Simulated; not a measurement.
# Tb: valence-band photoemission, part 3 of 4

Wanted: projected DOS of Tb, weighted into photoemission and X-ray emission spectra, at several levels of theory.

DFT, PBEsol, plane-wave PAW, default files, scalar-relativistic (the session's first sound run).

So far. Step 2 (The base run): At the Fermi level the DOS is 14.30 states/eV a cell, and on the broadened curves Tb 4f holds 79 % of the total there. Step 3 (With spin–orbit coupling): Of the bands kept, 3 cross the Fermi level on this path (spinor bands, one electron each).

In doubt: too few empty bands were carried (step 5), so the values of those runs are not to be relied on; a part-filled 4f shell, where there is one, can sit in one of many states, so energies may not be the lowest and differences between runs may mislead; derivatives with an open 4f shell can jump between states, which bears on forces and vibrations.

## 5. With a Hubbard U

This step: DFT, PBEsol+U, plane-wave PAW, default files, scalar-relativistic.

Semilocal functionals spread d and f electrons too much; a Hubbard U localises them.

The input, input.yaml:

```yaml
crystal:
  lattice:
    - [3.601, 0.0, 0.0]
    - [-1.8005, 3.118557479, 0.0]
    - [0.0, 0.0, 5.6936]
  atoms:
    - { symbol: Tb, position: [0.6666666667, 0.3333333333, 0.75], spin: 6.0 }
    - { symbol: Tb, position: [0.3333333333, 0.6666666667, 0.25], spin: 6.0 }
magnetization:
  spin_polarized: true
kpoints:
  mp_grid: { grid: [12, 12, 8] }
  band_path:
    path:
      - [[0.0, 0.0, 0.0], [0.5, 0.0, 0.0], [0.333333, 0.333333, 0.0], [0.0, 0.0, 0.0], [0.0, 0.0, 0.5], [0.5, 0.0, 0.5], [0.333333, 0.333333, 0.5], [0.0, 0.0, 0.5]]
      - [[0.5, 0.0, 0.5], [0.5, 0.0, 0.0]]
      - [[0.333333, 0.333333, 0.5], [0.333333, 0.333333, 0.0]]
    npoints: 10
scf:
  occupations: { method: fermi_dirac, width: 0.05 }
  n_extra_bands: 8
hamiltonian:
  xc: pbesol
  pseudopotentials: { kind: paw }
  hubbard: [{ species: Tb, l: f, u_eff: 6 }]
output:
  forces: true
  stress: true
  dos:
    projected: true
    de: 0.05
    e_range: [-30, 12]
    nscf_kmesh: { grid: [24, 24, 12] }
  fatbands: true
```

Started as:

```bash
$ dft run input.yaml --threads 2 --pin off --max-ram 4096MiB --backend cpu --events-out ev --progress --plain --runs-dir out
```

Numbers of over 12 decimals in the logs are rounded to 6 here.

Output:

```text
[...]
Crystal: 2 atoms, lattice volume = 63.939 Å³
Basis set: ecut = 420 eV, 1231 PW (Γ), exchange–correlation on 50×50×80 points (8 copies of the dense FFT grid, shifted against one another)
Bands: 31, of which v1, the nominal top of the filled ones, is band 19 counted from 1 (18 counted from 0)
Symmetry: 24 space group operations
[...]
k-points: 95 of 1152
[...]
SCF iter   1: F=—  HF=-19671.844358 eV  |F-HF|=—  |Δ(HF+E_count)|=         —  Δρ=8.62e-2 (↑1.51e-2 ↓8.62e-2)  dr2=3.64e0  dr2_m=1.21e0  M=12.820 μB ∫|m|=12.820 μB  β_m=0.30  ethr=3.10e-3  ⟨swp⟩=5.2  Hψ=22233  notcnv=0  defer=110
[...]
SCF iter   7: F=—  HF=-19673.377988 eV  |F-HF|=—  |Δ(HF+E_count)|=   1.79e-5  Δρ=6.32e-5 (↑6.17e-5 ↓6.32e-5)  dr2=8.06e-6  dr2_m=3.49e-7  M=13.415 μB ∫|m|=13.415 μB  β_m=0.94  ethr=1.69e-7  ⟨swp⟩=2.0  Hψ=10745  notcnv=0
Bands: 27, of which v1, the nominal top of the filled ones, is band 19 counted from 1 (18 counted from 0)
Symmetry: 8 space group operations
k-points: 215 of 1152
[...]
SCF iter   1: F=—  HF=-19673.378986 eV  |F-HF|=—  |Δ(HF+E_count)|=         —  Δρ=2.33e-2 (↑2.43e-4 ↓2.33e-2)  dr2=5.49e-2  dr2_m=8.06e-2  M=13.405 μB ∫|m|=13.405 μB  ethr=2.63e-6  ⟨swp⟩=8.1  Hψ=65405  notcnv=0  defer=271
[...]
SCF iter   8: F=-19673.391243 eV  HF=-19673.391243 eV  |F-HF|=1.27e-8  |Δ(HF+E_count)|=   3.24e-7  Δρ=3.73e-6 (↑1.93e-6 ↓3.73e-6)  dr2=1.16e-8  dr2_m=1.65e-9  M=13.405 μB ∫|m|=13.405 μB  ethr=3.01e-11  ⟨swp⟩=5.9  Hψ=54672  notcnv=0
SCF 1 converged in 8 iterations: F = -19673.391243 eV  dr2 = 1.16e-8
[...]
WARN: the bands leave out some 1.586e-3 electrons a cell, over the threshold 1e-3 (by scf.eigensolver.empty_state_threshold): the first level above them, at 12.4608 eV, would hold 1.360e-1 of 1 at k-index 194 (spin ↑), k = (0.3333, 0.3333, -0.5000) — raise scf.n_extra_bands (try 35 bands in all)
[...]
SCF converged after 15 iterations (7 of them in the search for the orbital order of the open f shells)
Magnetization: 13.4046 μB (25.7023 up, 12.2977 down)
Absolute magnetization: 13.4046 μB (∫|ρ↑−ρ↓|, with the PAW one-centre terms)
[...]
Per-site moments (μB) at R_I (Å): [(6.424330, 1.454124), (6.424330, 1.454124)]
Free energy (F): -19673.391243 eV
[...]
Internal energy: -19673.375133 eV  (E = F + TS)
E sigma→0 (E₀):  -19673.383188 eV
Entropy (-TS):   -0.016110 eV (-8.055 meV/atom)
Fermi energy:    12.368356 eV
[...]
--- Forces (eV/Å), atoms counted from 1 ---
  atom   1  Tb    -0.02426750    -0.01401085     0.00000000
  atom   2  Tb     0.02426750     0.01401085    -0.00000000
  max |Σ_I F_I| component: 3.47e-18 eV/Å
--- Stress (GPa, compression-positive) ---
       -2.024238      -0.147291       0.000000
       -0.147291      -1.854161       0.000000
        0.000000       0.000000      -1.357973
  P = ⅓ Tr σ = -1.7455 GPa (-17.455 kbar)
--- Band table (eV; the first three rows and the last of 430) ---
  k-point 0 ↑: bands = [... 15 lower, 3.6782, 3.7012, 3.7153, 3.7330, 3.7546, 4.7809, 4.8153, 7.0554, ... 4 higher]
  k-point 1 ↑: bands = [... 15 lower, 3.6836, 3.7015, 3.7173, 3.7337, 3.7512, 4.7823, 4.8141, 7.1694, ... 4 higher]
  k-point 2 ↑: bands = [... 15 lower, 3.6944, 3.7015, 3.7223, 3.7350, 3.7436, 4.7863, 4.8108, 7.4982, ... 4 higher]
  k-point 214 ↓: bands = [... 15 lower, 14.1584, 14.2674, 14.2674, 14.2711, 14.2711, 14.6869, 14.6869, 14.7233, ... 4 higher]
Occupation matrices written to <dir>
```

The job ended after 2.3 min (2 threads of Arm Neoverse V2, shared host; peak memory 2.7 GiB).

This step gave:

- free energy: -19673.3912 eV
- energy at zero smearing: -19673.3832 eV
- smearing term TS: 0.01611 eV
- Fermi energy: 12.37 eV
- magnetization: 13.40 μB
- absolute magnetization: 13.40 μB
- site moments: 6.424, 6.424 μB
- symmetry operations: 8
- pressure: -1.745 GPa
- share of occupied states in no projected shell: 0.0027 of the occupied states in the window
- DOS at the Fermi level: 1.790 states/eV/cell

The electronic bands at the labelled points (eV, zero at the Fermi level; # counts the bands kept):

```csv
point,up #16,up #17,up #18,up #19,down #3,down #4,down #5,down #6
Γ,-2.58,0.97,1.23,1.35,-4.20,-1.65,1.82,1.84
halfway,-1.60,-0.45,-0.05,0.98,-3.10,-0.57,0.38,0.75
M,-1.89,-1.44,-0.23,1.02,-1.29,-1.00,-0.61,0.74
halfway,-1.43,-1.37,-0.48,0.79,-0.82,-0.59,-0.52,0.49
K,-1.16,-1.11,-0.65,0.65,-0.61,-0.03,-0.02,0.04
halfway,-1.22,-0.62,-0.42,0.98,-2.68,-0.16,0.17,0.37
Γ,-2.58,0.97,1.23,1.35,-4.20,-1.65,1.82,1.84
halfway,-2.81,0.49,1.06,1.15,-4.02,-1.89,1.34,1.80
A,-3.77,0.47,0.47,1.13,-2.89,-2.89,1.32,1.32
halfway,-2.75,-0.29,-0.29,0.81,-1.88,-1.88,0.69,0.69
L,-2.31,-0.57,-0.57,1.38,-1.49,-1.49,0.50,0.50
halfway,-1.86,-0.34,-0.34,0.48,-1.04,-1.04,0.68,0.68
H,-1.01,-0.69,-0.69,0.09,-0.15,-0.15,-0.03,-0.03
halfway,-2.44,-0.32,-0.32,0.60,-1.59,-1.59,0.64,0.64
A,-3.77,0.47,0.47,1.13,-2.89,-2.89,1.32,1.32
jump to L,-2.31,-0.57,-0.57,1.38,-1.49,-1.49,0.50,0.50
halfway,-1.86,-0.78,-0.77,1.34,-1.62,-1.04,0.21,0.27
M,-1.89,-1.44,-0.23,1.02,-1.29,-1.00,-0.61,0.74
jump to H,-1.01,-0.69,-0.69,0.09,-0.15,-0.15,-0.03,-0.03
halfway,-1.09,-1.04,-0.62,0.35,-0.39,-0.08,-0.07,0.06
K,-1.16,-1.11,-0.65,0.65,-0.61,-0.03,-0.02,0.04
```

Of the projections kept (Tb s, Tb d, Tb f, not projected), the largest for each band there; the rest of the weight can lie on other orbitals:

```csv
point,up #16,up #17,up #18,up #19,down #3,down #4,down #5,down #6
Γ,Tb d 0.85,not projected 1.00,Tb d 1.00,Tb d 1.00,Tb f 1.00,Tb d 0.83,not projected 0.61,Tb f 0.94
M,Tb d 0.97,Tb d 0.98,Tb d 0.61,Tb d 0.97,Tb d 0.76,Tb d 0.93,Tb d 0.97,Tb d 0.62
K,Tb d 0.88,Tb d 0.88,Tb d 0.95,Tb d 0.98,Tb d 0.97,Tb d 0.87,Tb d 0.87,Tb d 0.94
Γ,Tb d 0.85,not projected 1.00,Tb d 1.00,Tb d 1.00,Tb f 1.00,Tb d 0.83,not projected 0.61,Tb f 0.94
A,Tb s 0.74,Tb d 0.70,Tb d 0.70,Tb d 1.00,Tb s 0.74,Tb s 0.74,Tb d 0.57,Tb d 0.57
L,Tb d 0.87,Tb d 0.97,Tb d 0.97,not projected 0.52,Tb d 0.88,Tb d 0.88,Tb d 0.94,Tb d 0.94
```

Simulated valence spectra by photon energy, shown to 13 eV, since a deeper line would dwarf them at some energies; the 100 % can be that line's tail at the edge; this run's widths, added to any smearing of the DOS itself: Gaussian 0.35 eV, Lorentzian 0.1 eV. The intensity by binding energy, zero at the Fermi level; values in % of the maximum within 13 eV:

```csv
binding energy (eV),21.2 eV,40.8 eV,1486.7 eV,9251.7 eV
-1.0,0.978,0.138,0.0374,0.245
-0.5,2.66,0.345,0.0756,0.572
0.0,40.1,4.91,0.876,7.64
0.5,99.4,12.1,2.13,19.0
1.0,74.6,9.11,1.61,15.2
1.5,62.5,7.65,1.38,14.3
2.0,36.7,4.53,0.870,10.3
2.5,23.7,2.98,0.634,8.40
3.0,8.72,1.21,0.367,5.19
3.5,3.99,0.794,0.435,3.92
4.0,4.75,5.57,5.42,7.88
4.5,5.83,9.03,8.96,10.4
5.0,0.535,0.464,0.435,1.17
5.5,0.300,0.243,0.221,0.398
6.0,0.261,0.244,0.225,0.336
6.5,0.294,0.346,0.329,0.429
7.0,0.557,0.838,0.822,0.918
7.5,8.72,15.1,15.1,15.2
8.0,2.61,4.47,4.45,4.55
8.5,33.2,57.9,57.9,57.9
9.0,18.4,32.1,32.0,32.1
9.5,0.957,1.62,1.60,1.71
10.0,0.353,0.569,0.555,0.673
10.5,0.197,0.304,0.290,0.416
11.0,0.130,0.195,0.180,0.317
11.5,-,0.140,0.124,0.273
12.0,-,0.109,0.0921,0.254
12.5,-,0.0902,0.0718,0.250
```

Spectra as before, but with a recipe of its own (widths, and in some runs the light), which changes peak heights and what is resolved: Gaussian 0.35 eV, Lorentzian 0.1 eV plus 0 times the binding energy, linear light, analyser at 54.7°, Fermi edge at 300 K; some photon energies differ too.

Side by side:

```csv
quantity,this run,base run,difference
DOS at the Fermi level (states/eV/cell),1.7903,14.300,-12.5
```

## 6. With RPBE

This step: DFT, RPBE, plane-wave PAW, default files, scalar-relativistic.

The run is repeated with RPBE on the same cell, to see how much the levels hang on the functional.

Edit input.yaml of step 5 so:

```diff
@@ -22,5 +22,4 @@
 hamiltonian:
-  xc: pbesol
+  xc: rpbe
   pseudopotentials: { kind: paw }
-  hubbard: [{ species: Tb, l: f, u_eff: 6 }]
 output:
```

Output:

```text
[...]
Crystal: 2 atoms, lattice volume = 63.939 Å³
Basis set: ecut = 420 eV, 1231 PW (Γ), exchange–correlation on 50×50×80 points (8 copies of the dense FFT grid, shifted against one another)
Bands: 27, of which v1, the nominal top of the filled ones, is band 19 counted from 1 (18 counted from 0)
Symmetry: 24 space group operations
[...]
k-points: 95 of 1152
[...]
SCF iter   1: F=—  HF=-19911.894806 eV  |F-HF|=—  |Δ(HF+E_count)|=         —  Δρ=3.32e-2 (↑5.60e-3 ↓3.32e-2)  dr2=6.22e-1  dr2_m=1.67e-1  M=11.437 μB ∫|m|=11.442 μB  β_m=0.30  ethr=3.10e-3  ⟨swp⟩=5.2  Hψ=18991  notcnv=0
[...]
SCF iter  21: F=-19909.619563 eV  HF=-19909.619563 eV  |F-HF|=5.22e-9  |Δ(HF+E_count)|=   3.48e-7  Δρ=3.22e-6 (↑1.76e-6 ↓3.22e-6)  dr2=4.72e-9  dr2_m=2.47e-9  M=11.982 μB ∫|m|=11.987 μB  ethr=4.33e-11  ⟨swp⟩=2.9  Hψ=22222  notcnv=0
SCF 1 converged in 21 iterations: F = -19909.619563 eV  dr2 = 4.72e-9
[...]
SCF converged after 21 iterations
Magnetization: 11.9823 μB (24.9912 up, 13.0088 down)
Absolute magnetization: 11.9874 μB (∫|ρ↑−ρ↓|, with the PAW one-centre terms)
[...]
Per-site moments (μB) at R_I (Å): [(5.913772, 1.454124), (5.913772, 1.454124)]
Free energy (F): -19909.619563 eV
[...]
Internal energy: -19909.521344 eV  (E = F + TS)
E sigma→0 (E₀):  -19909.570453 eV
Entropy (-TS):   -0.098219 eV (-49.109 meV/atom)
Fermi energy:    12.480542 eV
[...]
--- Stress (GPa, compression-positive) ---
        1.980463       0.000000      -0.000000
       -0.000000       1.980463      -0.000000
       -0.000000      -0.000000       2.756744
  P = ⅓ Tr σ = 2.2392 GPa (22.392 kbar)
--- Band table (eV; the first three rows and the last of 190) ---
  k-point 0 ↑: bands = [... 15 lower, 8.3833, 8.3833, 8.3854, 8.3911, 8.6583, 8.6685, 8.8584, 8.9665, ... 4 higher]
  k-point 1 ↑: bands = [... 15 lower, 8.3850, 8.3850, 8.3856, 8.3909, 8.6586, 8.6677, 8.8619, 8.9610, ... 4 higher]
  k-point 2 ↑: bands = [... 15 lower, 8.3862, 8.3870, 8.3870, 8.3903, 8.6594, 8.6656, 8.8721, 8.9462, ... 4 higher]
  k-point 94 ↓: bands = [... 15 lower, 12.5772, 13.0343, 13.0343, 13.0365, 13.0365, 13.1858, 13.1858, 13.2464, ... 4 higher]
```

It took 81 s on 2 threads; peak memory 0.83 GiB; 2.6 min of CPU time.

Numbers from this step:

```yaml
free_energy: -19909.6196 eV
energy_at_zero_smearing: -19909.5705 eV
smearing_term_ts: 0.09822 eV
fermi_energy: 12.48 eV
magnetization: 11.98 μB
absolute_magnetization: 11.99 μB
site_moments: 5.914, 5.914 μB
symmetry_operations: 24
pressure: 2.239 GPa
share_of_occupied_states_in_no_projected_shell: 0.0021 of the occupied states in the window
dos_at_the_fermi_level: 13.22 states/eV/cell
```

Electronic bands along the path, in eV, zero at the Fermi level; # counts the bands kept:

```csv
point,up #16,up #17,up #18,up #19,down #3,down #4,down #5,down #6
Γ,-2.12,1.28,1.78,1.78,-0.19,-0.18,-0.10,-0.06
halfway,-1.08,-0.06,0.39,1.55,-0.20,-0.18,-0.11,0.01
M,-1.41,-1.03,0.15,1.42,-0.62,-0.08,0.00,0.04
halfway,-0.98,-0.95,-0.11,1.17,-0.54,-0.07,0.02,0.02
K,-0.68,-0.68,-0.33,1.09,-0.07,-0.02,-0.02,0.07
halfway,-0.72,-0.26,0.03,1.47,-0.24,-0.18,-0.15,0.10
Γ,-2.12,1.28,1.78,1.78,-0.19,-0.18,-0.10,-0.06
halfway,-2.37,0.88,1.61,1.61,-0.23,-0.21,-0.14,-0.04
A,-3.38,0.98,0.98,1.68,-0.27,-0.27,-0.08,-0.08
halfway,-2.37,0.25,0.25,1.31,-0.29,-0.29,-0.03,-0.03
L,-1.91,-0.02,-0.02,1.76,-0.13,-0.13,0.05,0.05
halfway,-1.45,0.20,0.20,0.84,-0.10,-0.10,0.05,0.05
H,-0.56,-0.36,-0.36,0.57,-0.21,-0.21,-0.06,-0.06
halfway,-2.08,0.19,0.19,1.09,-0.28,-0.28,-0.01,-0.01
A,-3.38,0.98,0.98,1.68,-0.27,-0.27,-0.08,-0.08
jump to L,-1.91,-0.02,-0.02,1.76,-0.13,-0.13,0.05,0.05
halfway,-1.43,-0.33,-0.28,1.82,-0.13,-0.06,-0.01,0.08
M,-1.41,-1.03,0.15,1.42,-0.62,-0.08,0.00,0.04
jump to H,-0.56,-0.36,-0.36,0.57,-0.21,-0.21,-0.06,-0.06
halfway,-0.63,-0.63,-0.30,0.81,-0.20,-0.04,-0.04,-0.01
K,-0.68,-0.68,-0.33,1.09,-0.07,-0.02,-0.02,0.07
```

Of the projections kept (Tb s, Tb d, Tb f, not projected), the largest for each band there; the rest of the weight can lie on other orbitals:

```csv
point,up #16,up #17,up #18,up #19,down #3,down #4,down #5,down #6
Γ,Tb d 0.84,not projected 1.00,Tb d 1.00,Tb d 1.00,Tb f 0.99,Tb f 1.00,Tb f 0.98,Tb f 0.98
M,Tb d 0.96,Tb d 0.98,Tb d 0.62,Tb d 1.00,Tb d 0.89,Tb f 1.00,Tb f 0.92,Tb f 1.00
K,Tb d 0.87,Tb d 0.87,Tb d 0.95,Tb d 0.98,Tb d 0.85,Tb f 0.98,Tb f 0.98,Tb d 0.92
Γ,Tb d 0.84,not projected 1.00,Tb d 1.00,Tb d 1.00,Tb f 0.99,Tb f 1.00,Tb f 0.98,Tb f 0.98
A,Tb s 0.72,Tb d 0.71,Tb d 0.71,Tb d 1.00,Tb f 0.96,Tb f 0.96,Tb f 0.98,Tb f 0.98
L,Tb d 0.87,Tb d 0.96,Tb d 0.96,not projected 0.52,Tb f 0.84,Tb f 0.84,Tb f 0.99,Tb f 0.99
```

Simulated valence spectra by photon energy, shown to 13 eV, since a deeper line would dwarf them at some energies; the 100 % can be that line's tail at the edge; this run's widths, added to any smearing of the DOS itself: Gaussian 0.1 eV, Lorentzian 0.1 eV plus 0.08 an eV of depth. Table of intensity by binding energy, zero at the Fermi level; values in % of the maximum within 13 eV:

```csv
binding energy (eV),21.2 eV,60 eV,400 eV,1486.7 eV,8047.8 eV
-1.0,1.42,0.571,0.513,0.575,1.56
-0.5,3.33,1.26,1.15,1.26,2.67
0.0,58.8,31.4,29.7,31.1,42.2
0.5,74.9,8.53,6.04,8.21,25.6
1.0,67.8,4.24,1.94,3.98,21.7
1.5,47.8,3.25,1.61,3.12,18.1
2.0,28.5,2.94,1.96,2.91,14.2
2.5,12.4,3.61,3.19,3.65,10.8
3.0,7.97,8.02,7.80,8.07,13.3
3.5,16.2,40.1,40.0,40.1,43.2
4.0,26.7,75.3,75.3,75.3,76.4
4.5,13.0,36.6,36.6,36.6,37.9
5.0,3.01,7.81,7.78,7.83,9.29
5.5,1.36,3.26,3.22,3.28,4.70
6.0,0.803,1.80,1.76,1.82,3.30
6.5,0.541,1.15,1.11,1.17,2.73
7.0,0.395,0.812,0.771,0.834,2.48
7.5,0.303,0.609,0.566,0.633,2.39
8.0,0.241,0.480,0.435,0.506,2.38
8.5,0.197,0.394,0.346,0.422,2.44
9.0,0.164,0.334,0.283,0.364,2.54
9.5,0.140,0.292,0.237,0.324,2.67
10.0,0.120,0.262,0.202,0.297,2.85
10.5,0.105,0.240,0.175,0.279,3.06
11.0,0.0921,0.226,0.155,0.268,3.31
11.5,-,0.216,0.139,0.263,3.61
12.0,-,0.212,0.126,0.263,3.96
12.5,-,0.212,0.117,0.269,4.38
```

Maxima picked by a test of local sharpness, so broad peaks and shoulders can be missing; peaks within 0.45 eV of a curve's cut are left out. Valence peaks, by row:

```csv
photon energy (eV),binding energy (eV),height (% of the maximum within 13 eV),main shell,its share (%)
21.2,4.15,34.82,Tb 4f,96.37
21.2,0.85,72.73,Tb 5d,98.96
21.2,0.2,100,Tb 5d,87.86
60,20.95,6.966,Tb 5p,98.78
60,4.15,100,Tb 4f,99.9
60,0.1,47.42,Tb 4f,93.43
400,4.15,100,Tb 4f,99.98
400,0.1,44.75,Tb 4f,99.07
1487,22.6,9.898,Tb 5p,99.32
1487,20.95,10.37,Tb 5p,99.22
1487,4.15,100,Tb 4f,99.85
1487,0.1,47.06,Tb 4f,94.1
8048,22.6,242.7,Tb 5p,99.83
8048,20.95,254.1,Tb 5p,99.8
8048,4.15,100,Tb 4f,96.58
8048,0.1,64.55,Tb 4f,66.35
```

Spectra as before, but with a recipe of its own (widths, and in some runs the light), which changes peak heights and what is resolved: Gaussian 0.1 eV, Lorentzian 0.1 eV plus 0.08 times the binding energy, unpolarised light, analyser at 54.7°, Fermi edge at 20 K; some photon energies differ too.

The two runs compared:

```csv
quantity,this run,base run,difference
DOS at the Fermi level (states/eV/cell),13.225,14.300,-1.08
```

(Continued in part 4 of 4.)

[Logs are printed without paths, hosts, clocks, repeated set-up lines and the standing remarks that a program may print on its own settings, such as how far it seeks lower states.]

[Hosts, paths, dates, database ids (printed as entryN), source tags and the programs' standing remarks are cut or masked in the printed files.]

[Maps of the electrostatic potential energy from the program leave out the sawtooth potential of an applied field or a dipole correction, so their vacuum need not be flat; work functions include it.]

[Peak lists hold at most the 14 tallest peaks of each spectrum; further lines can be left out.]
